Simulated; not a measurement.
# O_i (6-fold void) in Li3VO4 (Pmn2_1), charge −2, part 2 of 2

Wanted: the geometry of O_i (6-fold void) at charge −2 in Li3VO4 (Pmn2_1), and the states that it brings. We take a cell of 64 host atoms with 1 O put in.

Plane-wave PAW DFT, PBEsol; relaxation and single points of a defect supercell at fixed charge in a uniform background.

So far: Starting point; Geometry, PBEsol.

## Step 3: Single point on the relaxed structure

Level of this step: plane-wave PAW DFT, PBEsol; single point of a charged defect supercell on the structure relaxed with PBEsol.

The relaxed structure is kept and the sampling changed to a 2×2×2 shifted mesh. This run also reports how far each state near the gap is spread.

The sampling is now a 2×2×2 shifted mesh.

The input, qm2.point/input.yaml:

```yaml
crystal:
  checkpoint: "../qm2.relax.run"
  host: checkpoint
total_charge: -2
basis:
  ecutwfc: 420
  xc_grid: 2
hamiltonian:
  xc: pbesol
kpoints:
  mp_grid: { grid: [2, 2, 2], shift: [0.5, 0.5, 0.5] }
scf:
  occupations: { method: fermi_dirac, width: 0.01 }
  max_iter: 60
output:
  forces: true
  eigenvalues: true
  charged_corrections:
    epsilon: [3.25, 3.13, 3.33]
    static_epsilon: [6.65, 6.29, 7.7]
    defect_position: [0.414178, 0.165194, 0.248984]
  eigenstates: { localisation: true }
  populations: true
checkpoint:
  read: "../qm2.relax.run"
  write: "../qm2.point.run"
  compress: false
  write_wavefunctions: false
  write_every: 100000
```

The run is started by

```
> dft run input.yaml --threads 4 --pin off --max-ram 7536MiB --backend cpu --events-out ev --progress --plain --runs-dir out
```

Numbers of over 12 decimals in the logs are rounded to 6 here.

Output:

```text
[...]
crystal.checkpoint: the structure is that of <dir>, a `relax` run, at its step 11: its result, under pbesol at a charge of -2 e; 65 atoms read, 0 with a starting moment; crystal.structure_sha256 for this input is
[...]
Crystal: 65 atoms, lattice volume = 670.475 Å³
Basis set: ecut = 420 eV, 13091 PW (Γ), exchange–correlation on 144×144×144 points (8 copies of the dense FFT grid, shifted against one another)
Bands: 253, of which v1, the nominal top of the filled ones, is band 188 counted from 1 (187 counted from 0)
Symmetry: 1 space group operations
[...]
k-points: 4 of 8 (time reversal used)
[...]
SCF iter   8: F=-46519.030766 eV  HF=-46519.030766 eV  |F-HF|=7.24e-9  |Δ(HF+E_count)|=   2.01e-8  Δρ=1.67e-6  dr2=2.15e-8  ethr=2.66e-11  ⟨swp⟩=3.0  Hψ=2404  notcnv=0
SCF 1 converged in 8 iterations: F = -46519.030766 eV  dr2 = 2.15e-8
[...]
SCF converged after 8 iterations
Free energy (F): -46519.030766 eV
[...]
Internal energy: -46519.030766 eV  (E = F + TS)
E sigma→0 (E₀):  -46519.030766 eV
Fermi energy:    6.206515 eV
[...]
--- Forces (eV/Å), atoms counted from 1 ---
  atom   1  Li     0.00892110     0.00305263    -0.00093535
  atom   2  Li     0.00332876     0.00140117    -0.00003293
  [... 2 atoms left out ...]
  atom   5  Li     0.00458298     0.00122933     0.00397069
  [... 3 atoms left out ...]
  atom   9  Li    -0.00521972     0.00128429     0.00361669
  [... 4 atoms left out ...]
  atom  14  Li    -0.00911470     0.00399795    -0.00127328
  [... 8 atoms left out ...]
  atom  23  Li     0.00026189    -0.00645484     0.00403187
  [... 1 atom left out ...]
  atom  25  V     -0.00136905    -0.00123232    -0.01952468
  [... 11 atoms left out ...]
  atom  37  O     -0.00008601     0.02147260    -0.00805088
  [... 9 atoms left out ...]
  atom  47  O      0.00111676     0.00160226     0.00099235
  [... 3 atoms left out ...]
  atom  51  O     -0.00119938     0.00072922     0.00092807
  [... 13 atoms left out ...]
  atom  65  O      0.00111089    -0.02938144    -0.00411352
  max |Σ_I F_I| component: 9.71e-6 eV/Å
[...]
F Makov-Payne    = n/a  (the rows are of the electrons' constant alone; dft place-levels tells what screens the charge)
[...]
--- Band table (eV) ---
[...]
[... further k-points left out ...]
--- Löwdin populations: 65 sites ---
  site symbol       q [e]
     0     Li      2.2735
     1     Li      2.2677
  [... 2 atoms left out ...]
     4     Li      2.2684
  [... 3 atoms left out ...]
     8     Li      2.2684
  [... 4 atoms left out ...]
    13     Li      2.2735
  [... 8 atoms left out ...]
    22     Li      2.2630
  [... 1 atom left out ...]
    24      V     11.7195
  [... 11 atoms left out ...]
    36      O      6.7843
  [... 9 atoms left out ...]
    46      O      6.7950
  [... 3 atoms left out ...]
    50      O      6.7950
  [... 13 atoms left out ...]
    64      O      7.0527
  spilling = 0.006432 (of n_electrons = 376.000000)
```

Wall time 41 s (4 threads of Arm Neoverse V2, shared host); peak memory 3.3 GiB.

In the SCF lines HF is the Harris–Foulkes energy and dr2 the Hartree energy of the density residual, in eV; the loop may stop once dr2 is under the threshold and the program's other checks hold. Hψ counts applications of the Hamiltonian.

Under PBEsol at a 2×2×2 shifted mesh the largest force component on this structure is 0.04 eV/Å.

From eigenstates.tsv, first k-point; energies on the run's zero. The participation number counts the atoms that a state is spread over, of 65; bands count from 0.

| spin | band | energy (eV) | occupation | participation | largest share on | share |
| --- | --- | --- | --- | --- | --- | --- |
| both | 182 | 3.463 | 2.00 | 7.4 | O40 | 0.27 |
| both | 183 | 3.769 | 2.00 | 4.4 | O33 | 0.33 |
| both | 184 | 3.838 | 2.00 | 6.5 | O40 | 0.29 |
| both | 185 | 4.278 | 2.00 | 4.3 | O65 | 0.44 |
| both | 186 | 4.346 | 2.00 | 5.8 | O65 | 0.25 |
| both | 187 | 5.215 | 2.00 | 3.7 | O65 | 0.47 |
| both | 188 | 7.217 | 0.00 | 5.1 | V26 | 0.41 |
| both | 189 | 7.231 | 0.00 | 4.2 | V26 | 0.46 |
| both | 190 | 7.273 | 0.00 | 8.6 | V29 | 0.22 |
| both | 191 | 7.298 | 0.00 | 7.0 | V30 | 0.25 |
| both | 192 | 7.299 | 0.00 | 7.1 | V29 | 0.25 |

Under PBEsol at the first k-point of a 2×2×2 shifted mesh, the highest filled state is spread over 4 of 65 atoms, and the lowest empty one, 2.00 eV above it, is spread over 5 of 65 atoms.

Valence electrons by atom (Löwdin), nearest atoms first, with the excess over far atoms of the same element, which can also hold differences between inequivalent host sites (the log counts sites from 0):

| atom | distance from the centre (Å) | electrons | excess |
| --- | --- | --- | --- |
| O65 | 0.41 | 7.053 | 0.221 |
| Li23 | 1.60 | 2.263 | -0.004 |
| Li9 | 1.80 | 2.268 | 0.001 |
| Li5 | 1.80 | 2.268 | 0.001 |
| Li14 | 2.18 | 2.274 | 0.007 |
| Li1 | 2.18 | 2.274 | 0.007 |
| V25 | 2.29 | 11.719 | 0.016 |
| O51 | 2.48 | 6.795 | -0.037 |

From the caveats of place-levels on the PBEsol run of this state at a 2×2×2 shifted mesh, each cut to its opening words:

- charge −2: it parts from the run at its places by a charge that spreads by about 2.1 Å along one vector (1.3 Å or more is wide), by its potential at epsilon [3.25, 3.13, [...]
- charge −2: its alignment with the host at atomic sites is doubtful: the mean over the far sites moves by -0.1157 eV from their farther parts to their nearer, more than [...]
- charge −2: the far atoms show a dipole or second moment of the defect's charge, for which the correction takes or leaves out 0.22 eV: further moments aren't read, and the [...]
- charge −2: its displacements don't fall off away from the defect: farther atoms stand 0.1 Å off the host's places

## Step 4: Summary of results

```yaml
charge: −2
total_moment: none, the run has no spin polarisation
energy_gained_in_the_first_finished_relaxation_of_this_state_as_set_up: 5.60 eV, from the start as set up
largest_displacement_from_the_places_given_at_the_start: 0.60 Å
neighbours_of_o65: Li 1.91, Li 1.92, Li 1.92, V 1.93, Li 1.99, Li 1.99 Å
highest_filled_state_at_the_first_k_point: spread over 4 of 65 atoms
lowest_empty_state_at_the_first_k_point: 2.00 eV above it, spread over 5 of 65 atoms
```

At charge −2 the cell relaxes by 5.60 eV from its start (a figure that depends in part on that start) in its first finished relaxation; after the last one (PBEsol) atoms stand up to 0.60 Å from the places given at the start; at the first k-point the highest filled state is spread over 4 of 65 atoms and the lowest empty one lies 2.00 eV above it. place-levels (PBEsol) holds charge −2 at 0 μB (lowest) and 2 μB (1.80 eV over the lowest), and puts (−1/−2) at 2.85 eV (no change of the lowest state) above the valence top, with a gap of 4.05 eV. The energy fell by 5.604 eV from the randomly displaced start; against the sites as typed, O42 ends farthest off, by 0.60 Å, once the mean shift is taken out. Against a neutral run at the same places, place-levels reads the difference in charge as wide (2.12 Å where it is widest against the cell, wide from 1.26 Å); the carrier so read can be that of either run. What this leaves open: PBEsol makes the gap too small and tends to spread out bound carriers.

[Logs are printed without paths, hosts, clocks, repeated set-up lines and the standing remarks that a program may print on its own settings, such as how far it seeks lower states.]

[Hosts, paths, dates, database ids (printed as entryN), source tags and the programs' standing remarks are cut or masked in the printed files.]

[A defect's name tells the site on which it was built; relaxed atoms can leave that site.]

[For some hosts the program warned that the k-mesh of the response run may be too coarse for force constants and the static dielectric constant; such warnings are not shown here.]
